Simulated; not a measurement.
# Simulated XPS, UPS and emission spectra of CaF2, part 3 of 4

What would valence photoemission of CaF2 look like, and what sets its shape?

DFT, LDA, plane-wave PAW, default files, scalar-relativistic (the session's first sound run).

So far, pressure (GPa): step 2 (the base run, LDA) -6.45; step 3 (with RPBE) 6.39.

**5. With r²SCAN**

This step: DFT, r2SCAN, plane-wave PAW, default files, scalar-relativistic.

The run is repeated with r²SCAN on the same cell, to see how much the levels hang on the functional.

input.yaml reads:

```yaml
crystal:
  lattice:
    - [0.0, 2.731, 2.731]
    - [2.731, 0.0, 2.731]
    - [2.731, 2.731, 0.0]
  atoms:
    - { symbol: Ca, position: [0.0, 0.0, 0.0] }
    - { symbol: F, position: [0.75, 0.75, 0.75] }
    - { symbol: F, position: [0.25, 0.25, 0.25] }
kpoints:
  mp_grid: { grid: [8, 8, 8] }
  band_path:
    path:
      - [[0.0, 0.0, 0.0], [0.5, 0.0, 0.5], [0.625, 0.25, 0.625]]
      - [[0.375, 0.375, 0.75], [0.0, 0.0, 0.0], [0.5, 0.5, 0.5], [0.5, 0.25, 0.75], [0.5, 0.0, 0.5]]
    npoints: 15
scf:
  occupations: { method: fermi_dirac, width: 0.02 }
  n_extra_bands: 10
hamiltonian:
  xc: r2scan
  pseudopotentials: { kind: paw }
output:
  forces: true
  stress: true
  dos:
    projected: true
    de: 0.05
    e_range: [-30, 12]
    nscf_kmesh: { grid: [14, 14, 14] }
  fatbands: true
```

The run is started by

```bash
> dft run input.yaml --threads 2 --pin off --max-ram 4096MiB --backend cpu --events-out ev --progress --plain --runs-dir out
```

Numbers of over 12 decimals in the logs are rounded to 6 here.

The program printed:

```text
[...]
Crystal: 3 atoms, lattice volume = 40.738 Å³
Basis set: ecut = 500 eV, 1037 PW (Γ), exchange–correlation on 120×120×120 points (64 copies of the dense FFT grid, shifted against one another)
Bands: 22, of which v1, the nominal top of the filled ones, is band 12 counted from 1 (11 counted from 0)
Symmetry: 48 space group operations
[...]
k-points: 29 of 512
[...]
SCF iter   1: F=—  HF=-3448.048539 eV  |F-HF|=—  |Δ(HF+E_count)|=         —  Δρ=1.08e-2  dr2=4.62e-2  dr2_τ=7.10e-2  ethr=1.77e-3  ⟨swp⟩=6.4  Hψ=3799  notcnv=0  defer=13
[...]
SCF iter   6: F=-3448.117930 eV  HF=-3448.117930 eV  |F-HF|=9.17e-9  |Δ(HF+E_count)|=   7.63e-8  Δρ=6.07e-6  dr2=1.03e-8  dr2_τ=8.51e-10  ethr=3.82e-10  ⟨swp⟩=7.2  Hψ=3134  notcnv=0
SCF 1 converged in 6 iterations: F = -3448.117930 eV  dr2 = 1.03e-8
[...]
SCF converged after 6 iterations
Free energy (F): -3448.117930 eV
[...]
Internal energy: -3448.117930 eV  (E = F + TS)
E sigma→0 (E₀):  -3448.117930 eV
Fermi energy:    6.740249 eV
[...]
--- Stress (GPa, compression-positive) ---
       -1.093179      -0.000000      -0.000000
       -0.000000      -1.093179      -0.000000
       -0.000000      -0.000000      -1.093179
  P = ⅓ Tr σ = -1.0932 GPa (-10.932 kbar)
--- Band table (eV; the first three rows and the last of 29) ---
  k-point 0: bands = [... 8 lower, 0.6510, 2.4872, 2.4872, 2.4872, 10.7026, 12.7380, 12.7380, 14.9100, ... 6 higher]
  k-point 1: bands = [... 8 lower, 0.7760, 2.3135, 2.4171, 2.4171, 11.0973, 12.7661, 12.7661, 14.7587, ... 6 higher]
  k-point 2: bands = [... 8 lower, 1.0714, 1.9450, 2.2373, 2.2373, 11.9976, 12.8339, 12.8339, 14.5062, ... 6 higher]
  k-point 28: bands = [... 8 lower, 1.7057, 1.7057, 2.4801, 2.6527, 11.8288, 13.3019, 13.6061, 13.6061, ... 6 higher]
```

Elapsed: 6 s, on 2 threads of Intel Xeon Platinum 8259CL at 2.50GHz (Skylake/Cascade Lake), shared host; peak memory 0.48 GiB.

Numbers from this step:

| Quantity | Value |
| --- | --- |
| free energy | -3448.1179 eV |
| Fermi energy | 6.740 eV |
| pressure | -1.093 GPa |
| gap on the k-mesh | 7.957 eV |
| share of occupied states in no projected shell | 0.0082 of the occupied states in the window |
| gap on the path | 7.957 eV |
| least direct gap on the path | 8.215 eV |

Electronic bands along the path, in eV, zero at the valence-band maximum; v1 is the highest filled band, c1 the lowest empty one:

```
          point     v4     v3     v2     v1
              Γ  -2.10  -0.26  -0.26  -0.26
0.47 of the way  -1.48  -1.24  -0.25  -0.25
              X  -1.66  -0.35  -0.35   0.00
0.47 of the way  -1.62  -0.42  -0.37  -0.02
              U  -1.51  -0.63  -0.44  -0.10
      jump to K  -1.51  -0.63  -0.44  -0.10
0.53 of the way  -1.42  -1.09  -0.75  -0.23
              Γ  -2.10  -0.26  -0.26  -0.26
0.47 of the way  -1.72  -0.75  -0.48  -0.48
              L  -1.27  -1.24  -0.84  -0.84
0.53 of the way  -1.24  -0.97  -0.45  -0.40
              W  -1.04  -1.04  -0.27  -0.09
0.47 of the way  -1.46  -0.59  -0.31  -0.04
              X  -1.66  -0.35  -0.35   0.00
```

Of the projections kept (F p, not projected), the largest for each band there; the rest of the weight can lie on other orbitals:

| point | v4 | v3 | v2 | v1 |
| --- | --- | --- | --- | --- |
| Γ | F p 0.97 | F p 0.99 | F p 0.99 | F p 0.99 |
| X | F p 0.97 | F p 0.98 | F p 0.98 | F p 1.00 |
| U | F p 0.97 | F p 0.98 | F p 0.98 | F p 0.99 |
| K | F p 0.97 | F p 0.98 | F p 0.98 | F p 0.99 |
| Γ | F p 0.97 | F p 0.99 | F p 0.99 | F p 0.99 |
| L | F p 0.93 | F p 0.98 | F p 0.98 | F p 0.98 |

The electronic bands as a text plot (rows in eV):

```
   -0.1 |          *******                                *******
   -0.2 |                 *******                       **
   -0.3 |**********              *********              *******
   -0.4 | *       ********         ***   ***          **       **
   -0.5 |  *            * *       * *     * *        **       *
   -0.6 |        *       * **    * *       * **     **       *
   -0.7 |   *             *       *         *  *   *        *
   -0.8 |       *          * *  *               *****
   -1.0 |    *              * ** *           *      ****   *
   -1.1 |      *              **              *    *    ***
   -1.2 |                    *                 ****    *   *
   -1.3 |     *             * * *               ***  **     *
   -1.4 |                 **   *               *   **
   -1.5 |     *          *    * *            ** ****         **
   -1.6 |    *      *****   **   *             *   **          **
   -1.7 |   *  *  **    ****     **         ***     **        **
   -1.8 |      ***                **      ***        *       *
   -2.0 |  * ** *                  **    ***          **    *
   -2.1 |****                *************             *** *
   -2.2 |        *          *                           ***
   -2.3 |         *       **                              **
   -2.4 |                *                                  *
   -2.5 |               *                                    *
   -2.6 |          *****                                      ***
         Γ           X  U|K            Γ         L        W     X
```

The DOS has structure finer than the step of the table below, so its rows give means over 1 eV, whole bins alone (the curve runs from -22.8 to 15.9 eV). Peaks (eV: height): total -17.4: 23.4, -17.0: 10.5, -0.3: 10.4, 11.8: 11.7; F 2p -1.8: 8.08, -0.3: 10.3; Ca 4p/3d* 9.1: 2.44, 10.7: 5.67, 11.2: 4.26, 11.8: 11.5; Ca 4s -21.2: 0.841, 9.4: 0.562, 10.7: 0.692, 11.2: 0.241; F 2s -21.2: 7.82, -20.8: 4.78, -17.0: 0.956.

* holds the states left over by the projection beside any projected weight of its own. The DOS by E, zero at the valence-band maximum; means over each step; values in states/eV/cell:

```csv
E (eV),total,F 2p,Ca 4p/3d*,Ca 4s,F 2s,Ca 3p
-22,0,0,0,0,0,0
-21,3.73,0.00731,0,0.141,3.37,0.215
-20,0.267,3.3e-4,0,1.8e-4,0.265,0.00172
-19,0,0,0,0,0,0
-18,0,0,0,0,0,0
-17,6.00,0.0629,0,4.4e-4,0.226,5.71
-16,0,0,0,0,0,0
-15,0,0,0,0,0,0
-14,0,0,0,0,0,0
-13,0,0,0,0,0,0
-12,0,0,0,0,0,0
-11,0,0,0,0,0,0
-10,0,0,0,0,0,0
-9,0,0,0,0,0,0
-8,0,0,0,0,0,0
-7,0,0,0,0,0,0
-6,0,0,0,0,0,0
-5,0,0,0,0,0,0
-4,0,0,0,0,0,0
-3,0.0999,0.0908,0.00141,0.00761,8.6e-5,0
-2,4.58,4.37,0.122,0.0787,0.00580,0
-1,4.36,4.23,0.0850,0.0341,0.00742,0
0,2.96,2.92,0.0381,0.00248,8.7e-4,0
1,0,0,0,0,0,0
2,0,0,0,0,0,0
3,0,0,0,0,0,0
4,0,0,0,0,0,0
5,0,0,0,0,0,0
6,0,0,0,0,0,0
7,0,0,0,0,0,0
8,0.0323,6.6e-4,0.00122,0.0245,0.00595,0
9,1.58,0.0482,1.20,0.291,0.0395,0
10,2.28,0.0187,2.10,0.144,0.0181,0
11,3.67,0.0376,3.35,0.255,0.0232,0
12,3.32,0.0799,3.16,0.0749,0.00590,0
13,0.587,0.0134,0.441,0.127,0.00546,0
14,0.418,0.00523,0.341,0.0704,0.00143,0
15,0.550,0.0158,0.321,0.204,0.00869,0
```

Simulated valence spectra by photon energy, shown to 13 eV, since a deeper line would dwarf them at some energies; the 100 % can be that line's tail at the edge; this run's widths, added to any smearing of the DOS itself: Gaussian 0.6 eV, Lorentzian 0.05 eV plus 0.03 an eV of depth. Table of intensity by binding energy, zero at the valence-band maximum; values in % of the maximum within 13 eV:

```
binding energy (eV)  21.2 eV  150 eV  400 eV  1486.7 eV  8047.8 eV
               -1.0    0.776   0.823   0.914       1.21       2.01
               -0.5     3.12    3.17    3.26       3.55       4.03
                0.0     43.2    43.2    43.2       43.2       37.2
                0.5     99.3    99.3    99.3       99.3       87.0
                1.0     72.8    72.9    73.2       74.5       73.2
                1.5     86.0    86.2    86.6       88.7       92.0
                2.0     78.5    78.6    79.0       80.9       85.4
                2.5     21.8    21.9    22.1       23.5       30.6
                3.0     3.14    3.22    3.39       4.00       6.39
                3.5    0.873   0.953    1.11       1.63       3.15
                4.0    0.489   0.574   0.743       1.28       2.83
                4.5    0.322   0.414   0.594       1.17       2.81
                5.0    0.231   0.330   0.523       1.14       2.88
                5.5    0.174   0.281   0.490       1.15       3.02
                6.0    0.137   0.252   0.479       1.20       3.21
                6.5    0.110   0.236   0.482       1.26       3.44
                7.0   0.0906   0.228   0.497       1.34       3.71
                7.5   0.0760   0.226   0.522       1.45       4.02
                8.0   0.0647   0.230   0.556       1.58       4.39
                8.5   0.0557   0.239   0.601       1.73       4.82
                9.0   0.0485   0.253   0.656       1.91       5.33
                9.5   0.0427   0.272   0.725       2.13       5.93
               10.0   0.0378   0.297   0.809       2.40       6.64
               10.5   0.0337   0.330   0.914       2.72       7.51
               11.0   0.0303   0.372    1.05       3.12       8.57
               11.5        -   0.425    1.21       3.62       9.88
               12.0        -   0.496    1.43       4.27       11.6
               12.5        -   0.589    1.71       5.12       13.7
```

Maxima picked by a test of local sharpness, so broad peaks and shoulders can be missing; peaks within 0.45 eV of a curve's cut are left out. Valence peaks, by row:

```csv
photon energy (eV),binding energy (eV),height (% of the maximum within 13 eV),main shell,its share (%)
21.2,1.745,94.38,F 2p,99.9
21.2,0.4451,100,F 2p,99.97
150,20.95,45.13,F 2s,92.56
150,17.2,77.77,Ca 3p,94.44
150,1.745,94.52,F 2p,99.59
150,0.4951,100,F 2p,99.8
400,20.95,129,F 2s,92.22
400,17.2,234.1,Ca 3p,95.38
400,1.745,94.92,F 2p,98.79
400,0.4951,100,F 2p,99.43
1487,20.95,454.2,F 2s,93.46
1487,17.2,678.4,Ca 3p,94.62
1487,1.745,96.99,F 2p,95.32
1487,0.4951,100,F 2p,98.02
8048,20.95,1850,F 2s,95.74
8048,17.2,1546,Ca 3p,90.31
8048,1.745,100,F 2p,74.66
8048,0.4951,87.46,F 2p,90.52
```

Spectra as before, but with a recipe of its own (widths, and in some runs the light), which changes peak heights and what is resolved: Gaussian 0.6 eV, Lorentzian 0.05 eV plus 0.03 times the binding energy, unpolarised light, analyser at 54.7°, Fermi edge at 300 K; some photon energies differ too.

Side by side:

```
                         quantity  this run  base run  difference
             gap on the path (eV)    7.9567    6.9251        1.03
least direct gap on the path (eV)    8.2154    7.1842        1.03
           gap on the k-mesh (eV)    7.9567    6.9251        1.03
```

One result that differs is the gap on the path, 7.96 eV against 6.93 eV.

At this level the gap is 7.96 eV on the path.

**6. Other settings: magnetization = {"spin_polarized": true}**

This step: DFT, LDA, plane-wave PAW, default files, scalar-relativistic; changed: magnetization = {"spin_polarized": true}.

Some settings are changed to see whether the read-outs move.

input.yaml reads:

```yaml
crystal:
  lattice:
    - [0.0, 2.731, 2.731]
    - [2.731, 0.0, 2.731]
    - [2.731, 2.731, 0.0]
  atoms:
    - { symbol: Ca, position: [0.0, 0.0, 0.0], spin: 3.0 }
    - { symbol: F, position: [0.75, 0.75, 0.75], spin: 2.0 }
    - { symbol: F, position: [0.25, 0.25, 0.25], spin: 3.0 }
kpoints:
  mp_grid: { grid: [8, 8, 8] }
scf:
  occupations: { method: fermi_dirac, width: 0.02 }
  n_extra_bands: 10
hamiltonian:
  xc: lda
  pseudopotentials: { kind: paw }
output:
  forces: true
  stress: true
  dos:
    projected: true
    de: 0.05
    e_range: [-30, 12]
    nscf_kmesh: { grid: [14, 14, 14] }
magnetization:
  spin_polarized: true
```

The program printed:

```text
[...]
Crystal: 3 atoms, lattice volume = 40.738 Å³
Basis set: ecut = 420 eV, 821 PW (Γ)
Bands: 22, of which v1, the nominal top of the filled ones, is band 12 counted from 1 (11 counted from 0)
Symmetry: 24 space group operations
[...]
k-points: 29 of 512 (time reversal used)
[...]
Starting moments: Σ|m| = 8 μB on 3 of 3 sites
[...]
SCF iter   1: F=—  HF=-3363.601022 eV  |F-HF|=—  |Δ(HF+E_count)|=         —  Δρ=2.76e-1 (↑2.76e-1 ↓2.03e-1)  dr2=1.33e1  dr2_m=1.87e1  M=0.000 μB ∫|m|=0.961 μB  β_m=0.30  ethr=3.10e-3  ⟨swp⟩=8.1  Hψ=8147  notcnv=0
[...]
SCF iter   6: F=—  HF=-3366.353182 eV  |F-HF|=—  |Δ(HF+E_count)|=   2.15e-1  Δρ=4.67e-2 (↑4.59e-2 ↓4.67e-2)  dr2=6.41e-4  dr2_m=8.01e-1  M=0.000 μB ∫|m|=0.210 μB  β_m=0.30  ethr=4.79e-5  ⟨swp⟩=2.5  Hψ=2035  notcnv=0  defer=187
[...]
spin-set hold released at iteration 6 (site moments contracting): the magnetisation degrees of freedom join the quasi-Newton model from the next iteration; the mixer history was flushed
SCF iter   7: F=—  HF=-3366.465717 eV  |F-HF|=—  |Δ(HF+E_count)|=   1.13e-1  Δρ=3.40e-2 (↑3.39e-2 ↓3.40e-2)  dr2=6.81e-5  dr2_m=4.30e-1  M=0.000 μB ∫|m|=0.161 μB  β_m=0.65  ethr=2.67e-6  ⟨swp⟩=2.0  Hψ=2179  notcnv=0  defer=187
[...]
SCF iter  14: F=-3366.591874 eV  HF=-3366.591874 eV  |F-HF|=4.82e-11  |Δ(HF+E_count)|=  9.40e-10  Δρ=5.06e-7 (↑1.16e-7 ↓5.06e-7)  dr2=6.55e-11  dr2_m=2.18e-11  M=0.000 μB ∫|m|=0.000 μB  ethr=1.65e-11  ⟨swp⟩=2.5  Hψ=2280  notcnv=0
SCF 1 converged in 14 iterations: F = -3366.591874 eV  dr2 = 6.55e-11
[...]
WARN: the starting moments were not kept: the SCF closed with an absolute magnetisation of 1.7e-6 μB, where they sum to 8 μB in size (3 sites). That is at most 0.1 of that sum. Measured as dr2_m measures the in/out step, that magnetisation stands 1.3e-12 eV from none, at or under the dr2_threshold of 1.0e-7 eV: it is no larger than a step whose dr2_m would equal this threshold. The system may hold no moment; this SCF [...]
[...]
SCF converged after 14 iterations
Magnetization: 0.0000 μB (12.0000 up, 12.0000 down)
Absolute magnetization: 0.0000 μB (∫|ρ↑−ρ↓|, with the PAW one-centre terms)
[...]
Per-site moments (μB) at R_I (Å): [(-9.48620825046808e-8, 0.975610), (1.9505622645328978e-7, 0.975610), (-3.516458631769563e-7, 0.975610)]
Free energy (F): -3366.591874 eV
[...]
Internal energy: -3366.591874 eV  (E = F + TS)
E sigma→0 (E₀):  -3366.591874 eV
Fermi energy:    6.369064 eV
[...]
--- Stress (GPa, compression-positive) ---
       -6.452958       0.000000      -0.000000
        0.000000      -6.452958       0.000000
       -0.000000       0.000000      -6.452958
  P = ⅓ Tr σ = -6.4530 GPa (-64.530 kbar)
--- Band table (eV; the first three rows and the last of 58) ---
  k-point 0 ↑: bands = [... 8 lower, 0.7286, 2.6315, 2.6315, 2.6315, 9.8157, 11.9369, 11.9369, 14.0858, ... 6 higher]
  k-point 1 ↑: bands = [... 8 lower, 0.8607, 2.4406, 2.5569, 2.5569, 10.2203, 11.9698, 11.9698, 13.9331, ... 6 higher]
  k-point 2 ↑: bands = [... 8 lower, 1.1703, 2.0464, 2.3697, 2.3697, 11.1386, 12.0487, 12.0487, 13.6742, ... 6 higher]
  k-point 28 ↓: bands = [... 8 lower, 1.8264, 1.8264, 2.6046, 2.7987, 11.1072, 12.5447, 12.7422, 12.7422, ... 6 higher]
```

Wall time 9.6 s (2 threads); peak memory 0.38 GiB.

This step gave:

- free energy: -3366.5919 eV
- Fermi energy: 6.369 eV
- symmetry operations: 24
- pressure: -6.453 GPa
- gap on the k-mesh: 6.925 eV
- share of occupied states in no projected shell: 0.0097 of the occupied states in the window

The two runs compared:

```csv
quantity,this run,base run,difference
gap on the k-mesh (eV),6.9251,6.9251,-1.6e-5
```

The gap on the k-mesh moves by 0.00 eV at most against the base run, and the converged energy is the same to the last digits.

(Part 3 of 4 ends here.)

[Logs are printed without paths, hosts, clocks, repeated set-up lines and the standing remarks that a program may print on its own settings, such as how far it seeks lower states.]

[Hosts, paths, dates, database ids (printed as entryN), source tags and the programs' standing remarks are cut or masked in the printed files.]

[Maps of the electrostatic potential energy from the program leave out the sawtooth potential of an applied field or a dipole correction, so their vacuum need not be flat; work functions include it.]

[Peak lists hold at most the 14 tallest peaks of each spectrum; further lines can be left out.]
